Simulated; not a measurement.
**CuI (Marshite): optical spectrum from first principles**

What colour and refractive index does CuI (Marshite) have at this level of theory? The cell comes from an older database entry, whose edges can differ from later determinations, mostly by under a per cent.

Program: an electronic-structure code. Level of theory: DFT, PBE, plane-wave PAW, default files, scalar-relativistic, independent-particle optical response without local fields. Results are calculated unless marked as measured.

The database entry behind the starting cell differs from later determinations by our own check (about 0.15 % long (mineral sample)), so it need not match the best structure at ambient conditions.

## 1. Starting point

The structure is cubic, space group F-43m (No. 216). Conventional cell: a = 6.063 Å, b = 6.063 Å, c = 6.063 Å, α = 90.00°, β = 90.00°, γ = 90.00°. Nearest to I lie 4 Cu at 2.63 Å. Nearest to Cu lie 4 I at 2.63 Å. Farther neighbours and most contacts between anions are not listed.

## 2. Ground state and bands

First the ground state: is it a metal or has it a gap?

This step: DFT, PBE, plane-wave PAW, default files, scalar-relativistic, ground state.

input.yaml

```yaml
crystal:
  lattice:
    - [0.0, 3.0315, 3.0315]
    - [3.0315, 0.0, 3.0315]
    - [3.0315, 3.0315, 0.0]
  atoms:
    - { symbol: I, position: [0.0, 0.0, 0.0] }
    - { symbol: Cu, position: [0.75, 0.75, 0.75] }
kpoints:
  mp_grid: { grid: [6, 6, 6] }
  band_path:
    path:
      - [[0.0, 0.0, 0.0], [0.5, 0.0, 0.5], [0.5, 0.25, 0.75], [0.375, 0.375, 0.75], [0.0, 0.0, 0.0], [0.5, 0.5, 0.5], [0.625, 0.25, 0.625], [0.5, 0.25, 0.75], [0.5, 0.5, 0.5], [0.375, 0.375, 0.75]]
      - [[0.625, 0.25, 0.625], [0.5, 0.0, 0.5]]
    npoints: 6
scf:
  occupations: { method: fermi_dirac, width: 0.05 }
  n_extra_bands: 6
hamiltonian:
  xc: pbe
  pseudopotentials: { kind: paw }
output:
  forces: true
  stress: true
  populations: true
  write_bands: true
  write_density: true
  write_potential: true
  elf: true
  volumetric_format: npy
```

Started as:

```console
$ dft run input.yaml --threads 4 --pin off --max-ram 8192MiB --backend cpu --events-out ev --progress --plain --runs-dir out
```

Numbers of over 12 decimals in the logs are rounded to 6 here.

Output:

```text
scf.n_extra_bands = 6 over 18 filled bands (N_el = 36.0): the run solves 24 bands
Engine: dft, x86_64-unknown-linux-gnu
Pseudopotentials: kind: paw
Pseudopotential: I, paw, valence charge 17, recommended cutoff 420 eV (normal), I.paw
Pseudopotential: Cu, paw, valence charge 19, recommended cutoff 420 eV (normal), Cu.paw
Functional definition: PBE
  parameter kappa = 0.804
  parameter beta = 0.066725
  exchange = pbe_x(kappa = kappa, mu = beta*pi^2/3)
  correlation = pbe_c(beta = beta)
Crystal: 2 atoms, lattice volume = 55.719 Å³
Basis set: ecut = 420 eV, 1067 PW (Γ), exchange–correlation on 60×60×60 points (8 copies of the dense FFT grid, shifted against one another)
Bands: 24, of which v1, the nominal top of the filled ones, is band 18 counted from 1 (17 counted from 0)
Symmetry: 24 space group operations
Space group: F-43m (ITA 216), of the structure as read, at distance tolerance 3.8e-5 Å
k-points: 16 of 216 (time reversal used)
Non-local potential: I, projectors of the file, l = 0: 2, l = 1: 2, l = 2: 2, l = 3: 2
Non-local potential: Cu, projectors of the file, l = 0: 3, l = 1: 2, l = 2: 3, l = 3: 1
PAW form: soft (Blöchl's): semilocal exchange-correlation on the pseudo side does not see the compensation charge
PAW one-centre angular grid: I, 590 points (default); XC on 64 Gauss nodes
PAW one-centre angular grid: Cu, 590 points (default); XC on 64 Gauss nodes
Initial density: superposition of atomic densities (neutral atoms: chi_scale 0, normalization atom), corrected by the library's trained network
Initial wavefunctions: pseudopotential atomic-orbital guess
Functional: x = pbe(κ = 0.804, μ = 0.219515), c = pbe(β = 0.066725)
SCF iter   1: F=—  HF=-14138.363745 eV  |F-HF|=—  |Δ(HF+E_count)|=         —  Δρ=1.33e-3  dr2=7.61e-4  ethr=1.77e-3  ⟨swp⟩=6.2  Hψ=1928  notcnv=0
preconditioner: auto → none  [insulator: Δε(μ)=1.133 eV  Ē_g=10.437 eV  σ=0.050 eV  W_gap=1.00  n_scr=14 (ndim 8)  ℏωp=21.1 eV  f_vac=0.179  D(μ)=0.00/eV (n_scr^D=0)  ε∞_Penn≈5.1]
SCF iter   2: F=—  HF=-14138.363964 eV  |F-HF|=—  |Δ(HF+E_count)|=   2.19e-4  Δρ=2.32e-3  dr2=1.87e-3  ethr=2.11e-6  ⟨swp⟩=2.8  Hψ=849  notcnv=0  defer=15
SCF iter   3: F=—  HF=-14138.363552 eV  |F-HF|=—  |Δ(HF+E_count)|=   4.11e-4  Δρ=1.94e-4  dr2=1.55e-5  ethr=2.11e-6  ⟨swp⟩=2.1  Hψ=625  notcnv=0  defer=15
SCF iter   4: F=—  HF=-14138.363589 eV  |F-HF|=—  |Δ(HF+E_count)|=   3.63e-5  Δρ=6.56e-5  dr2=1.43e-6  ethr=4.32e-8  ⟨swp⟩=2.0  Hψ=506  notcnv=0  defer=15
SCF iter   5: F=—  HF=-14138.363596 eV  |F-HF|=—  |Δ(HF+E_count)|=   7.22e-6  Δρ=2.13e-5  dr2=2.61e-7  ethr=3.98e-9  ⟨swp⟩=2.1  Hψ=516  notcnv=0  defer=15
SCF iter   6: F=-14138.363596 eV  HF=-14138.363596 eV  |F-HF|=7.87e-9  |Δ(HF+E_count)|=   4.66e-7  Δρ=4.27e-6  dr2=6.46e-9  ethr=2.78e-10  ⟨swp⟩=13.2  Hψ=3057  notcnv=0
SCF 1 converged in 6 iterations: F = -14138.363596 eV  dr2 = 6.46e-9
  greatest PAW one-centre occupation: 1.000 electrons in one spin orbital (limit 2), on the Cu atom at site 1 (counted from 0), in its partial waves of l = 0
NSCF: frozen V_eff on 62 k-points
SCF converged after 6 iterations
Free energy (F): -14138.363596 eV
Harris-Foulkes:  -14138.363596 eV  (|F-HF|=7.87e-9)
Internal energy: -14138.363596 eV  (E = F + TS)
E sigma→0 (E₀):  -14138.363596 eV
Entropy (-TS):   -0.000000 eV (-0.000 meV/atom)
Fermi energy:    8.748150 eV
--- Per-component energies (eV) ---
  E_band       = -867.419452
  E_kinetic    = 489.442110
  E_local      = -7622.649541  (includes V_loc(G=0)·N_el)
  E_nonlocal   = 313.655597
  E_hartree    = 3542.939859
  E_xc         = -215.247110
  E_vxc        = -241.058053  (∫ρ·V_xc dr)
  E_paw        = -6492.373357  (= ΣΔE_a)
  E_vpaw       = -892.684874  (= ΣTr[D̂ρ^β])
  E_aug_tail   = 0.000298  (compensation charges beyond the density's cutoff)
  E_ewald      = -4154.131452
  E_smearing   = -0.000000  (= −TS)
  E_closure    = -0.000000  (closes the sum)
  Σ components = -14138.363596   (vs F -14138.363596, Δ=0.00e0)
--- Forces (eV/Å), atoms counted from 1 ---
  atom   1  I     -0.00000000     0.00000000    -0.00000000
  atom   2  Cu     0.00000000     0.00000000    -0.00000000
  max |Σ_I F_I| component: 1.88e-17 eV/Å
--- Stress (GPa, compression-positive) ---
        0.333317      -0.000000      -0.000000
        0.000000       0.333317       0.000000
       -0.000000       0.000000       0.333317
  P = ⅓ Tr σ = 0.3333 GPa (3.333 kbar)
--- Band table (eV; the first three rows and the last of 16) ---
  k-point 0: bands = [... 14 lower, 6.3085, 8.1574, 8.1574, 8.1574, 9.2782, 13.0325, 13.0325, 13.0325, ... 2 higher]
  k-point 1: bands = [... 14 lower, 6.2996, 7.2909, 7.9641, 7.9641, 10.2071, 13.0300, 13.3802, 13.3802, ... 2 higher]
  k-point 2: bands = [... 14 lower, 6.3106, 6.6040, 7.6174, 7.6174, 10.3875, 13.6406, 13.6406, 14.5710, ... 2 higher]
  k-point 15: bands = [... 14 lower, 6.2660, 6.3912, 6.5815, 6.8617, 12.0145, 12.0595, 15.2502, 15.3168, ... 2 higher]
--- Löwdin populations: 2 sites ---
  site symbol       q [e]
     0      I     17.2729
     1     Cu     18.5487
  spilling = 0.004957 (of n_electrons = 36.000000)
```

Run time: 0.6 s. Hardware: 4 threads of AMD EPYC 9R45, shared host; peak memory 0.4 GiB; 1.8 s of CPU time.

Reading the cycles: dr2 is the Hartree energy of the density residual (eV), the measure of convergence; HF is the Harris–Foulkes estimate of the energy, which meets the free energy F at convergence.

This step gave:

- free energy: -14138.3636 eV
- Fermi energy: 8.748 eV
- gap by band count: 1.121 eV
- electrons: 36
- symmetry operations: 24
- pressure: 0.3333 GPa
- volume: 55.72 Å³
- gap on the path: 1.121 eV
- least direct gap on the path: 1.121 eV

There is a gap, 1.12 eV on the path, so no carriers' term is needed. The cell is left with a pressure of 0.3 GPa, as it stands unrelaxed at this level.

Electronic bands along the path, in eV, zero at the Fermi level; v1 is the highest filled band, c1 the lowest empty one:

| point | v4 | v3 | v2 | v1 | c1 | c2 | c3 | c4 |
| --- | --- | --- | --- | --- | --- | --- | --- | --- |
| Γ | -2.44 | -0.59 | -0.59 | -0.59 | 0.53 | 4.28 | 4.28 | 4.28 |
| halfway | -2.40 | -1.68 | -1.47 | -1.47 | 2.61 | 2.80 | 6.20 | 6.20 |
| X | -2.38 | -2.35 | -2.09 | -2.09 | 2.12 | 2.31 | 8.58 | 9.16 |
| halfway | -2.46 | -2.36 | -2.14 | -1.94 | 2.80 | 2.91 | 7.20 | 7.32 |
| W | -2.49 | -2.36 | -2.19 | -1.85 | 3.89 | 4.06 | 5.42 | 5.79 |
| halfway | -2.43 | -2.33 | -2.16 | -1.84 | 3.06 | 4.05 | 6.10 | 6.46 |
| K | -2.41 | -2.30 | -2.10 | -1.83 | 2.50 | 4.03 | 6.95 | 7.27 |
| halfway | -2.42 | -1.93 | -1.66 | -0.98 | 2.50 | 4.40 | 4.98 | 5.05 |
| Γ | -2.44 | -0.59 | -0.59 | -0.59 | 0.53 | 4.28 | 4.28 | 4.28 |
| halfway | -2.45 | -1.86 | -0.96 | -0.96 | 1.66 | 4.84 | 4.84 | 4.88 |
| L | -2.41 | -2.37 | -1.30 | -1.30 | 1.55 | 4.83 | 4.83 | 6.79 |
| halfway | -2.42 | -2.32 | -1.80 | -1.52 | 2.54 | 4.29 | 5.67 | 6.54 |
| U | -2.41 | -2.30 | -2.10 | -1.83 | 2.50 | 4.03 | 6.95 | 7.27 |
| halfway | -2.43 | -2.33 | -2.16 | -1.84 | 3.06 | 4.05 | 6.10 | 6.46 |
| W | -2.49 | -2.36 | -2.19 | -1.85 | 3.89 | 4.06 | 5.42 | 5.79 |
| halfway | -2.43 | -2.31 | -1.89 | -1.59 | 2.89 | 4.08 | 5.63 | 6.83 |
| L | -2.41 | -2.37 | -1.30 | -1.30 | 1.55 | 4.83 | 4.83 | 6.79 |
| halfway | -2.42 | -2.32 | -1.80 | -1.52 | 2.54 | 4.29 | 5.67 | 6.54 |
| K | -2.41 | -2.30 | -2.10 | -1.83 | 2.50 | 4.03 | 6.95 | 7.27 |
| jump to U | -2.41 | -2.30 | -2.10 | -1.83 | 2.50 | 4.03 | 6.95 | 7.27 |
| halfway | -2.39 | -2.37 | -2.07 | -2.02 | 2.28 | 2.79 | 7.82 | 8.40 |
| X | -2.38 | -2.35 | -2.09 | -2.09 | 2.12 | 2.31 | 8.58 | 9.16 |

ELF in the ac plane of a cell with a along [110], b along [-110] and c along [001] of the cube at fractional y = 0.000, with atoms of I and Cu within 0.2 Å of it. It is the smooth field of the valence electrons, not physical close to the nuclei.

Ten even steps from '0' (0.01) to '9' (0.78), each cell a mean:
```
347851137863347851137863
678841026876678841026876
888620014788888620014788
775200001367775200001367
321000000023321000000023
000000000000000000000000
000000000000000000000000
000001110000000001110000
000111111000000111111000
001122221100001122221100
111224432111111224432111
542138952234542138952234
885226842378885226842378
788422322687788422322687
468731125875468731125875
447852137863447852137863
```

Valence density in the ac plane of a cell with a along [110], b along [-110] and c along [001] of the cube at fractional y = 0.000, with atoms of I and Cu within 0.2 Å of it. It is the smooth field of the valence electrons, not physical close to the nuclei.

Ten steps, logarithmic in the rise over the least value, from '0' (0 e/Å³) to '9' (48 e/Å³), each cell a mean:
```
752100000146752100000146
431000000123431000000123
110000000011110000000011
000000000000000000000000
000000000000000000000000
000000000000000000000000
000000000000000000000000
000000000000000000000000
000000000000000000000000
000011210000000011210000
000025641000000025641000
000149972000000149972000
110148862101110148862101
221113421112221113421112
542101101135542101101135
762100001247762100001247
```

## 3. Spectrum

The spectrum is a sum over vertical transitions between filled and empty bands at the fixed density, so many empty bands are needed.

This step: DFT, PBE, plane-wave PAW, default files, scalar-relativistic, independent-particle optical response without local fields.

input.yaml, the sections that differ from step 2:

```yaml
kpoints:
  mp_grid: { grid: [6, 6, 6] }
scf:
  occupations: { method: fixed }
output:
  optics:
    e_range: [0, 22]
    de: 0.05
    sigma: 0.2
    nscf_kmesh: { grid: [10, 10, 10] }
    bands: { spectra_wanted_up_to: 22 }
# crystal, hamiltonian: as in step 2
```

Output:

```text
[...]
Crystal: 2 atoms, lattice volume = 55.719 Å³
Basis set: ecut = 420 eV, 1067 PW (Γ)
Bands: 22, of which v1, the nominal top of the filled ones, is band 18 counted from 1 (17 counted from 0)
Symmetry: 24 space group operations
[...]
k-points: 16 of 216 (time reversal used)
[...]
SCF iter   1: F=—  HF=-14138.363670 eV  |F-HF|=—  |Δ(HF+E_count)|=         —  Δρ=1.30e-3  dr2=7.13e-4  ethr=1.77e-3  ⟨swp⟩=5.1  Hψ=1430  notcnv=0  defer=28
[...]
SCF iter  10: F=-14138.363597 eV  HF=-14138.363597 eV  |F-HF|=1.82e-12  |Δ(HF+E_count)|=  1.82e-12  Δρ=2.79e-8  dr2=2.82e-13  ethr=1.00e-12  ⟨swp⟩=6.3  Hψ=1218  notcnv=0
SCF 1 converged in 10 iterations: F = -14138.363597 eV  dr2 = 2.82e-13
[...]
NSCF: frozen V_eff on 47 k-points
[...]
output.optics: what the bands over the 50 summed would add to eps1, eps2 and the energy-loss function is held between a lower and an upper bound (8 Lanczos steps). eps1, eps2 and their loss function (loss_summed_bands) are given on every row as the summed bands alone make them. Along an axis, on a row where the two bounds hold the loss function to about 1 % of the greater of itself and 0.5 % of |1/eps|, its cell (loss_completed) is given, with the completed eps1 and eps2 that it is formed of (a cell that is left empty reads nan in the table and null in the record). The two bounds hold it so along every axis on all 441 rows up to 22.000 eV. [rest of the remark cut]
SCF converged after 10 iterations
Free energy (F): -14138.363597 eV
[...]
Internal energy: -14138.363597 eV  (E = F + TS)
E sigma→0 (E₀):  -14138.363597 eV
Fermi energy:    8.157442 eV
[...]
--- Band table (eV; the first three rows and the last of 16) ---
  k-point 0: bands = [... 14 lower, 6.3085, 8.1574, 8.1574, 8.1574, 9.2782, 13.0325, 13.0325, 13.0325]
  k-point 1: bands = [... 14 lower, 6.2996, 7.2909, 7.9641, 7.9641, 10.2071, 13.0299, 13.3802, 13.3802]
  k-point 2: bands = [... 14 lower, 6.3106, 6.6040, 7.6175, 7.6175, 10.3875, 13.6406, 13.6406, 14.5709]
  k-point 15: bands = [... 14 lower, 6.2660, 6.3912, 6.5815, 6.8618, 12.0144, 12.0595, 15.2502, 15.3167]
```

The job ended after 6 s (4 threads; peak memory 0.9 GiB).

This step gave:

| Property | Result |
| --- | --- |
| electronic dielectric constant ε∞, mean over x, y and z (by symmetry where fewer were run) | 6.802 |
| absorption onset, first axis (α over 10⁴ cm⁻¹, or the direct gap if that lies higher) | 1.204 eV |
| main peak of Im epsilon, first axis | 6.888 eV |
| photocurrent from vertical transitions in a film 500 nm thick on a perfect mirror (two passes), AM1.5G, no front reflection, all carriers collected | 39.23 mA/cm² |
| least direct gap on the mesh | 1.121 eV |
| bands summed | 50 |
| spectra valid up to | 31.80 eV |
| program's estimate of the k-sum error in Im epsilon | 0.05 % |
| electrons in the f-sum | 19.96 |

The Im ε, any direction has structure finer than the step of the table below, so its rows give means over 0.5 eV, whole bins alone (the curve runs from 0 to 22 eV). Peaks (eV: height): 4.35: 9.68, 6.00: 9.72, 6.90: 11.9.

Table of Im ε, any direction by photon energy; means over each step:

| photon energy (eV) | Im ε, any direction |
| --- | --- |
| 0.5 | 1.5e-4 |
| 1.0 | 0.164 |
| 1.5 | 0.861 |
| 2.0 | 1.20 |
| 2.5 | 2.06 |
| 3.0 | 4.03 |
| 3.5 | 3.40 |
| 4.0 | 4.93 |
| 4.5 | 8.35 |
| 5.0 | 5.14 |
| 5.5 | 5.42 |
| 6.0 | 9.06 |
| 6.5 | 8.51 |
| 7.0 | 10.4 |
| 7.5 | 5.31 |
| 8.0 | 3.38 |
| 8.5 | 3.80 |
| 9.0 | 4.09 |
| 9.5 | 3.69 |
| 10.0 | 2.35 |
| 10.5 | 1.57 |
| 11.0 | 1.30 |
| 11.5 | 1.18 |
| 12.0 | 1.20 |
| 12.5 | 1.12 |
| 13.0 | 1.03 |
| 13.5 | 0.891 |
| 14.0 | 0.875 |
| 14.5 | 0.866 |
| 15.0 | 0.793 |
| 15.5 | 0.687 |
| 16.0 | 0.640 |
| 16.5 | 0.633 |
| 17.0 | 0.605 |
| 17.5 | 0.624 |
| 18.0 | 0.504 |
| 18.5 | 0.470 |
| 19.0 | 0.427 |
| 19.5 | 0.401 |
| 20.0 | 0.351 |
| 20.5 | 0.305 |
| 21.0 | 0.287 |
| 21.5 | 0.279 |

The Re ε, any direction by photon energy:

| photon energy (eV) | Re ε, any direction |
| --- | --- |
| 0 | 6.80 |
| 1 | 7.42 |
| 2 | 7.82 |
| 3 | 7.71 |
| 4 | 9.62 |
| 5 | 3.88 |
| 6 | 4.22 |
| 7 | -2.02 |
| 8 | -1.46 |
| 9 | -0.921 |
| 10 | -2.06 |
| 11 | -0.944 |
| 12 | -0.428 |
| 13 | -0.353 |
| 14 | -0.0752 |
| 15 | -0.0266 |
| 16 | 0.137 |
| 17 | 0.245 |
| 18 | 0.216 |
| 19 | 0.295 |
| 20 | 0.337 |
| 21 | 0.428 |
| 22 | 0.476 |

Reflectivity at normal incidence, any direction against photon energy; read off at these points:

| photon energy (eV) | reflectivity at normal incidence, any direction (%) |
| --- | --- |
| 0.00 | 19.9 |
| 0.50 | 20.1 |
| 1.00 | 21.4 |
| 1.50 | 22.1 |
| 2.00 | 22.7 |
| 2.50 | 25.1 |
| 3.00 | 26.2 |
| 3.50 | 23.6 |
| 4.00 | 29.0 |
| 4.35 | 35.6 |
| 4.50 | 34.0 |
| 5.00 | 23.9 |
| 5.50 | 25.8 |
| 6.00 | 36.1 |
| 6.50 | 32.4 |
| 7.00 | 48.2 |
| 7.25 | 51.6 |
| 7.50 | 49.5 |
| 8.00 | 38.0 |
| 8.50 | 30.4 |
| 9.00 | 34.1 |
| 9.50 | 41.0 |
| 10.00 | 48.0 |
| 10.50 | 46.4 |
| 11.00 | 38.7 |
| 11.50 | 32.3 |
| 12.00 | 27.1 |
| 12.50 | 24.6 |
| 13.00 | 26.6 |
| 13.50 | 21.9 |
| 14.00 | 19.4 |
| 14.50 | 16.8 |
| 15.00 | 18.4 |
| 15.50 | 17.2 |
| 16.00 | 13.6 |
| 16.50 | 12.4 |
| 17.00 | 10.4 |
| 17.50 | 12.5 |
| 18.00 | 11.2 |
| 18.50 | 9.95 |
| 19.00 | 8.70 |
| 19.50 | 8.13 |
| 20.00 | 7.35 |
| 20.50 | 5.78 |
| 21.00 | 4.91 |
| 21.50 | 3.90 |
| 22.00 | 3.93 |

Refractive index n and extinction k against photon energy:

| photon energy (eV) | n | k |
| --- | --- | --- |
| 0 | 2.61 | 0 |
| 1 | 2.72 | 0.0172 |
| 2 | 2.81 | 0.211 |
| 3 | 2.88 | 0.750 |
| 4 | 3.17 | 0.673 |
| 5 | 2.26 | 1.12 |
| 6 | 2.72 | 1.79 |
| 7 | 2.16 | 2.59 |
| 8 | 1.02 | 1.58 |
| 9 | 1.29 | 1.61 |
| 10 | 0.720 | 1.61 |
| 11 | 0.578 | 1.13 |
| 12 | 0.655 | 0.926 |
| 13 | 0.602 | 0.846 |
| 14 | 0.635 | 0.691 |
| 15 | 0.614 | 0.636 |
| 16 | 0.629 | 0.508 |
| 17 | 0.666 | 0.446 |
| 18 | 0.615 | 0.404 |
| 19 | 0.636 | 0.332 |
| 20 | 0.642 | 0.275 |
| 21 | 0.687 | 0.209 |
| 22 | 0.716 | 0.190 |

Values under 1 per cm are given as 1. The absorption coefficient, any direction by photon energy:

photon energy (eV), log10 absorption coefficient, any direction (1/cm) and a bar:
```
     0.00        0.0 
     1.00        3.2 ################
     2.00        4.6 ######################
     3.00        5.4 ##########################
     4.00        5.4 ##########################
     5.00        5.8 ############################
     6.00        6.0 #############################
     7.00        6.3 ##############################
     8.00        6.1 #############################
     9.00        6.2 ##############################
    10.00        6.2 ##############################
    11.00        6.1 #############################
    12.00        6.1 #############################
    13.00        6.0 #############################
    14.00        6.0 #############################
    15.00        6.0 #############################
    16.00        5.9 ############################
    17.00        5.9 ############################
    18.00        5.9 ############################
    19.00        5.8 ############################
    20.00        5.7 ############################
    21.00        5.6 ###########################
    22.00        5.6 ###########################
```

At chosen wavelengths:

| wavelength (nm) | n | k | R (%) | 1/α |
| --- | --- | --- | --- | --- |
| 1550 | 2.67 | 0.001 | 20.7 | 146 µm |
| 800 | 2.77 | 0.168 | 22.1 | 379 nm |
| 450 | 3.05 | 0.545 | 26.9 | 66 nm |
| 405 | 2.82 | 0.754 | 25.6 | 43 nm |
| 365 | 2.71 | 0.645 | 23.6 | 45 nm |
| 308 | 3.21 | 0.714 | 29.6 | 34 nm |
| 248 | 2.26 | 1.118 | 23.9 | 18 nm |

Rows near the edge hang on the gap, which this functional as a rule makes too small, and phonon-assisted absorption is left out.

A polished face would reflect 24 % of daylight and look grey (CIE x = 0.301, y = 0.316 under D65).

The f-sum over the summed bands holds 20.0 of the cell's 36 electrons outside the frozen cores, 20 of which lie in bands more than 12 eV below the Fermi level, whose transitions come at higher energies. Up to 22 eV the strength has a mean oscillator energy of 6.6 eV, close to the main peak.

[end of part 1 of 2]

[Logs are printed without paths, hosts, clocks, repeated set-up lines and the standing remarks that a program may print on its own settings, such as how far it seeks lower states.]

[Hosts, paths, dates, database ids (printed as entryN), source tags and the programs' standing remarks are cut or masked in the printed files.]
